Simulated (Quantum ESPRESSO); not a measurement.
**LaCo2P2: which magnetic order is lowest**

Aim: find out which collinear order of LaCo2P2 costs least.

Main program and level: Quantum ESPRESSO 7.5; PBE; plane waves with GBRV 1.5 PBE potentials, no spin-orbit coupling.

**Measured values to reproduce.**

“Co-existence of short- and long-range magnetic order in LaCo2P2” (2021, arxiv:2107.02560) quotes from earlier work for LaCo2P2, tetragonal ThCr2Si2-type (polycrystalline, earlier study): moment (ordered moment per Co, perpendicular to [001]) 0.44 ± 0.03 μB [Literature value from an earlier neutron study; in-plane direction not resolved by powder …].

### 1. The starting structure

Symmetry: I4/mmm, No. 139, tetragonal system. Conventional cell: a = 3.800 Å, b = 3.800 Å, c = 11.014 Å, α = 90.00°, β = 90.00°, γ = 90.00°. Nearest to La lie 8 P at 3.15 Å and 8 Co at 3.35 Å. Nearest to Co lie 4 P at 2.20 Å and 4 Co at 2.69 Å and 4 La at 3.35 Å. Nearest to P lie 4 Co at 2.20 Å and 4 La at 3.15 Å. Farther neighbours are not listed.

The cell comes from Materials Project 2023-11-01, a database of computed structures, and need not be the stable phase.

### 2. Start 1: ferro ++

The signs are those of the starting moments on the seeded atoms, the atoms that are given a moment.

Input file pw.in:

```
&CONTROL
  calculation = 'scf'
  prefix = 'pwscf'
  outdir = './tmp'
  pseudo_dir = './pseudo'
  disk_io = 'nowf'
/
&SYSTEM
  ibrav = 0
  celldm(1) = 8
  nat = 5
  ntyp = 3
  ecutwfc = 40
  ecutrho = 280
  nbnd = 39
  occupations = 'smearing'
  smearing = 'fd'
  degauss = 0.00734986
  nspin = 2
  starting_magnetization(1) = 0
  starting_magnetization(2) = 0.1176
  starting_magnetization(3) = 0
/
&ELECTRONS
  conv_thr = 1d-08
  electron_maxstep = 150
  mixing_beta = 0.3
/
ATOMIC_SPECIES
La    138.9055 la_pbe_v1.uspp.F.UPF
Co     58.9332 co_pbe_v1.2.uspp.F.UPF
P      30.9738 p_pbe_v1.5.uspp.F.UPF
CELL_PARAMETERS alat
  -0.4488546757941    0.4488546757941    1.3008520395518
   0.4488546757941   -0.4488546757941    1.3008520395518
   0.4488546757941    0.4488546757941   -1.3008520395518
ATOMIC_POSITIONS crystal
La      0.0000000000    0.0000000000    0.0000000000
Co      0.7500000000    0.2500000000    0.5000000000
Co      0.2500000000    0.7500000000    0.5000000000
P       0.3503490900    0.3503490900    0.0000000000
P       0.6496509100    0.6496509100    0.0000000000
K_POINTS automatic
10 10 10 0 0 0
```

The run is started by

```bash
> OMP_NUM_THREADS=1 mpirun -n 4 pw.x -nk 4 -in pw.in > pw.out
```

Output:

```text
Program PWSCF v.7.5 starts

     Message from routine setup:
     using ibrav=0 with symmetry is DISCOURAGED, use correct ibrav instead

     K-points division:     npool     =       4
     Subspace diagonalization in iterative solution of the eigenvalue problem:

     G-vector sticks info
     --------------------
     sticks:   dense  smooth     PW     G-vecs:    dense   smooth      PW
     Sum        2353    1353    485                42319    18365    4009

     Using Slab Decomposition

     bravais-lattice index     =            0
     lattice parameter (alat)  =       8.0000  a.u.
     unit-cell volume          =     536.7467 (a.u.)^3
     number of atoms/cell      =            5
     number of atomic types    =            3
     number of electrons       =        55.00
     number of Kohn-Sham states=           39
     kinetic-energy cutoff     =      40.0000  Ry
     charge density cutoff     =     280.0000  Ry
     scf convergence threshold =      1.0E-08
     mixing beta               =       0.3000
     number of iterations used =            8  plain     mixing
     Exchange-correlation=  SLA  PW   PBX  PBC
                           (   1   4   3   4   0   0   0)

     celldm(1)=   8.000000  celldm(2)=   0.000000  celldm(3)=   0.000000
     celldm(4)=   0.000000  celldm(5)=   0.000000  celldm(6)=   0.000000

     crystal axes: (cart. coord. in units of alat)
               a(1) = (  -0.448855   0.448855   1.300852 )
               a(2) = (   0.448855  -0.448855   1.300852 )
               a(3) = (   0.448855   0.448855  -1.300852 )

     reciprocal axes: (cart. coord. in units 2 pi/alat)
               b(1) = ( -0.000000  1.113946  0.384363 )
               b(2) = (  1.113946 -0.000000  0.384363 )
               b(3) = (  1.113946  1.113946  0.000000 )

     PseudoPot. # 1 for La read from file:
     la_pbe_v1.uspp.F.UPF
     Pseudo is Ultrasoft + core correction, Zval = 11.0
     Generated by new atomic code, or converted to UPF format
     Using radial grid of  995 points,  8 beta functions with:
                l(1) =   0
                l(2) =   0
                l(3) =   1
                l(4) =   1
                l(5) =   2
                l(6) =   2
                l(7) =   3
                l(8) =   3
     Q(r) pseudized with  8 coefficients,  rinner =    1.700   1.700   1.700
                                                       1.700   1.700   1.700
                                                       1.700

     PseudoPot. # 2 for Co read from file:
     co_pbe_v1.2.uspp.F.UPF
     Pseudo is Ultrasoft + core correction, Zval = 17.0
     Generated by new atomic code, or converted to UPF format
     Using radial grid of  863 points,  6 beta functions with:
                l(1) =   0
                l(2) =   0
                l(3) =   1
                l(4) =   1
                l(5) =   2
                l(6) =   2
     Q(r) pseudized with  8 coefficients,  rinner =    1.200   1.200   1.200
                                                       1.200   1.200

     PseudoPot. # 3 for P  read from file:
     p_pbe_v1.5.uspp.F.UPF
     Pseudo is Ultrasoft + core correction, Zval =  5.0
     Generated by new atomic code, or converted to UPF format
     Using radial grid of  903 points,  6 beta functions with:
                l(1) =   0
                l(2) =   0
                l(3) =   1
                l(4) =   1
                l(5) =   2
                l(6) =   2
     Q(r) pseudized with  8 coefficients,  rinner =    1.300   1.300   1.300
                                                       1.300   1.300

     atomic species   valence    mass     pseudopotential
     La               11.00   138.90550     La( 1.00)
     Co               17.00    58.93320     Co( 1.00)
     P                 5.00    30.97380     P ( 1.00)

     Starting magnetic structure
     atomic species   magnetization
     La              0.000
     Co              0.118
     P               0.000

     16 Sym. Ops., with inversion, found

   Cartesian axes

     site n.     atom                  positions (alat units)
         1        La     tau(   1) = (   0.0000000   0.0000000   0.0000000  )
         2        Co     tau(   2) = (   0.0000000   0.4488547   0.6504260  )
         3        Co     tau(   3) = (   0.4488547   0.0000000   0.6504260  )
         4        P      tau(   4) = (  -0.0000000   0.0000000   0.9115047  )
         5        P      tau(   5) = (  -0.0000000  -0.0000000   1.6901994  )

     number of k points=   102  Fermi-Dirac smearing, width (Ry)=  0.0073

     Number of k-points >= 100: set verbosity='high' to print them.

     Dense  grid:    42319 G-vectors     FFT dimensions: (  64,  64,  64)

     Smooth grid:    18365 G-vectors     FFT dimensions: (  48,  48,  48)

     Check: negative core charge=   -0.000019
     Generating pointlists ...
     new r_m :   0.3072 (alat units)  2.4574 (a.u.) for type    1
     new r_m :   0.2142 (alat units)  1.7136 (a.u.) for type    2
     new r_m :   0.2142 (alat units)  1.7136 (a.u.) for type    3

     Initial potential from superposition of free atoms

     starting charge      52.9676, renormalised to      55.0000

     negative rho (up, down):  3.651E-02 3.652E-02
     Starting wfcs are   54 randomized atomic wfcs

     Self-consistent Calculation

     iteration #  1     ecut=    40.00 Ry     beta= 0.30
     Davidson diagonalization with overlap
     ethr =  1.00E-02,  avg # of iterations =  3.2

     negative rho (up, down):  1.288E-02 1.045E-02

     total energy              =    -718.67496468 Ry
     estimated scf accuracy    <      30.73374693 Ry

     total magnetization       =     1.94 Bohr mag/cell
     absolute magnetization    =     2.55 Bohr mag/cell

     iteration #  2     ecut=    40.00 Ry     beta= 0.30
     Davidson diagonalization with overlap
     ethr =  1.00E-02,  avg # of iterations =  4.5

     negative rho (up, down):  1.482E-02 1.261E-02

     total energy              =    -730.15598962 Ry
     estimated scf accuracy    <      41.18668828 Ry

     total magnetization       =     0.10 Bohr mag/cell
     absolute magnetization    =     0.20 Bohr mag/cell

     iteration #  3     ecut=    40.00 Ry     beta= 0.30
     Davidson diagonalization with overlap
     ethr =  1.00E-02,  avg # of iterations =  2.0

     negative rho (up, down):  1.770E-02 1.566E-02

     total energy              =    -730.10506457 Ry
     estimated scf accuracy    <       8.80326287 Ry

     total magnetization       =     0.45 Bohr mag/cell
     absolute magnetization    =     0.55 Bohr mag/cell

     [... further iterations left out ...]

     iteration # 16     ecut=    40.00 Ry     beta= 0.30
     Davidson diagonalization with overlap
     ethr =  2.39E-08,  avg # of iterations =  1.7

     negative rho (up, down):  2.308E-02 2.340E-02

     total energy              =    -730.94667016 Ry
     estimated scf accuracy    <       0.00000051 Ry

     total magnetization       =     1.03 Bohr mag/cell
     absolute magnetization    =     1.14 Bohr mag/cell

     iteration # 17     ecut=    40.00 Ry     beta= 0.30
     Davidson diagonalization with overlap
     ethr =  9.20E-10,  avg # of iterations =  4.7

     negative rho (up, down):  2.308E-02 2.341E-02

     total energy              =    -730.94667047 Ry
     estimated scf accuracy    <       0.00000061 Ry

     total magnetization       =     1.03 Bohr mag/cell
     absolute magnetization    =     1.14 Bohr mag/cell

     iteration # 18     ecut=    40.00 Ry     beta= 0.30
     Davidson diagonalization with overlap
     ethr =  9.20E-10,  avg # of iterations =  2.8

     negative rho (up, down):  2.308E-02 2.341E-02

     total energy              =    -730.94667068 Ry
     estimated scf accuracy    <       0.00000001 Ry

     total magnetization       =     1.03 Bohr mag/cell
     absolute magnetization    =     1.14 Bohr mag/cell

     iteration # 19     ecut=    40.00 Ry     beta= 0.30
     Davidson diagonalization with overlap
     ethr =  1.99E-11,  avg # of iterations =  5.6

     negative rho (up, down):  2.309E-02 2.341E-02

     Magnetic moment per site  (integrated on atomic sphere of radius R)
     atom   1 (R=0.307)  charge=  8.3873  magn=  0.0129
     atom   2 (R=0.214)  charge= 15.0458  magn=  0.4941
     atom   3 (R=0.214)  charge= 15.0458  magn=  0.4941
     atom   4 (R=0.214)  charge=  2.4876  magn=  0.0052
     atom   5 (R=0.214)  charge=  2.4876  magn=  0.0052

     End of self-consistent calculation

     Number of k-points >= 100: set verbosity='high' to print the bands.

     the Fermi energy is    14.4241 ev

!    total energy              =    -730.94667070 Ry
     estimated scf accuracy    <          3.6E-09 Ry
     smearing contrib. (-TS)   =      -0.00890493 Ry
     internal energy E=F+TS    =    -730.93776577 Ry

     The total energy is F=E-TS. E is the sum of the following terms:
     one-electron contribution =    -530.17747297 Ry
     hartree contribution      =     295.43220625 Ry
     xc contribution           =    -126.91039948 Ry
     ewald contribution        =    -369.28209956 Ry

     total magnetization       =     1.03 Bohr mag/cell
     absolute magnetization    =     1.14 Bohr mag/cell

     convergence has been achieved in  19 iterations

=------------------------------------------------------------------------------=
   JOB DONE.
=------------------------------------------------------------------------------=
```

Run time: 5.8 min. Hardware: 4 MPI ranks of Arm Neoverse V1, shared host; peak memory 1.1 GiB; 23 min of CPU time.

Spin moment in the atom's sphere by atom:

| atom | spin moment in the atom's sphere (μB) |
| --- | --- |
| La1 | 0.013 |
| Co2 | 0.494 |
| Co3 | 0.494 |
| P4 | 0.005 |
| P5 | 0.005 |

This step gave:

| Quantity | Value |
| --- | --- |
| smearing term TS | 0.1212 eV |
| magnetization | 1.025 μB |
| absolute magnetization | 1.139 μB |
| final state | ferromagnetic |

Spin density in the ac plane of the conventional cell at fractional y = 0.000, with atoms of La and Co and P within 0.2 Å of it.

Values in e/Å³, 24 rows by 14 columns, each cell a mean:
```
0.0 0.0 0.0 0.0 0.0 0.0 0.0 0.0 0.0 0.0 0.0 0.0 0.0 0.0
0.0 0.0 0.0 0.0 0.0 0.0 0.0 0.0 0.0 0.0 0.0 0.0 0.0 0.0
0.0 0.0 0.0 0.0 0.0 0.0 0.0 0.0 0.0 0.0 0.0 0.0 0.0 0.0
0.0 0.0 0.0 0.0 0.0 0.0 0.0 0.0 0.0 0.0 0.0 0.0 0.0 0.0
0.0 0.0 0.0 0.0 0.0 0.0 0.1 0.2 0.1 0.0 0.0 0.0 0.0 0.0
0.0 0.0 0.0 0.0 0.0 0.1 0.7 1.2 0.4 0.0 0.0 0.0 0.0 0.0
0.0 0.0 0.0 0.0 0.0 0.1 0.4 0.7 0.2 0.0 0.0 0.0 0.0 0.0
0.0 0.0 0.0 0.0 0.0 0.0 0.0 0.1 0.0 0.0 0.0 0.0 0.0 0.0
0.0 0.0 0.0 0.0 0.0 0.0 0.0 0.0 0.0 0.0 0.0 0.0 0.0 0.0
0.0 0.0 0.0 0.0 0.0 0.0 0.0 0.0 0.0 0.0 0.0 0.0 0.0 0.0
0.0 0.0 0.0 0.0 0.0 0.0 0.0 0.0 0.0 0.0 0.0 0.0 0.0 0.0
0.0 0.0 0.0 0.0 0.0 0.0 0.0 0.0 0.0 0.0 0.0 0.0 0.0 0.0
0.0 0.0 0.0 0.0 0.0 0.0 0.0 0.0 0.0 0.0 0.0 0.0 0.0 0.0
0.0 0.0 0.0 0.0 0.0 0.0 0.0 0.0 0.0 0.0 0.0 0.0 0.0 0.0
0.0 0.0 0.0 0.0 0.0 0.0 0.0 0.0 0.0 0.0 0.0 0.0 0.0 0.0
0.0 0.0 0.0 0.0 0.0 0.0 0.0 0.0 0.0 0.0 0.0 0.0 0.0 0.0
0.0 0.0 0.0 0.0 0.0 0.0 0.1 0.2 0.1 0.0 0.0 0.0 0.0 0.0
0.0 0.0 0.0 0.0 0.0 0.1 0.7 1.2 0.4 0.0 0.0 0.0 0.0 0.0
0.0 0.0 0.0 0.0 0.0 0.1 0.4 0.7 0.2 0.0 0.0 0.0 0.0 0.0
0.0 0.0 0.0 0.0 0.0 0.0 0.0 0.1 0.0 0.0 0.0 0.0 0.0 0.0
0.0 0.0 0.0 0.0 0.0 0.0 0.0 0.0 0.0 0.0 0.0 0.0 0.0 0.0
0.0 0.0 0.0 0.0 0.0 0.0 0.0 0.0 0.0 0.0 0.0 0.0 0.0 0.0
0.0 0.0 0.0 0.0 0.0 0.0 0.0 0.0 0.0 0.0 0.0 0.0 0.0 0.0
0.0 0.0 0.0 0.0 0.0 0.0 0.0 0.0 0.0 0.0 0.0 0.0 0.0 0.0
```
Columns run along a (3.8 Å), rows up along c (11.0 Å), edges of the conventional cell, whose origin can differ from the input's. Atoms in or near the plane, at fractional coordinates: La at (0.00, 0.00), Co at (0.50, 0.75), Co at (0.50, 0.25), P at (0.00, 0.35), P at (0.00, 0.65).

Valence density in the ac plane of the conventional cell at fractional y = 0.000, with atoms of La and Co and P within 0.2 Å of it. It is the smooth field of the valence electrons, not physical close to the nuclei.

Ten steps, logarithmic in the rise over the least value, from '0' (0 e/Å³) to '9' (36 e/Å³), each cell a mean:
```
23432222223343
33322222222333
22222222222222
22222222222222
22222456532222
22223699853222
22223689743222
22332334332332
32322222222323
22222222222222
22222222222222
22222222222222
22222222222222
22222222222222
22222222222222
32332222222323
22333456533332
22223699853222
22223689742222
22222334322222
22222222222222
32222222222223
44332222222344
03432222223431
```
Columns run along a (3.8 Å), rows up along c (11.0 Å), edges of the conventional cell, whose origin can differ from the input's. Atoms in or near the plane, at fractional coordinates: La at (0.00, 0.00), Co at (0.50, 0.75), Co at (0.50, 0.25), P at (0.00, 0.35), P at (0.00, 0.65).

(Continued in part 2 of 3.)

[Logs and program files are shortened in this print: banners, set-up blocks, solver, clock and traceback lines can be left out without a mark of their own.]

[Logs are printed without paths, hosts, clocks, repeated set-up lines and the standing remarks that a program may print on its own settings, such as how far it seeks lower states.]

[Hosts, paths, dates, database ids (printed as entryN), source tags and the programs' standing remarks are cut or masked in the printed files.]

[Where a cell is said to come from a database of computed structures, the database is the Materials Project.]
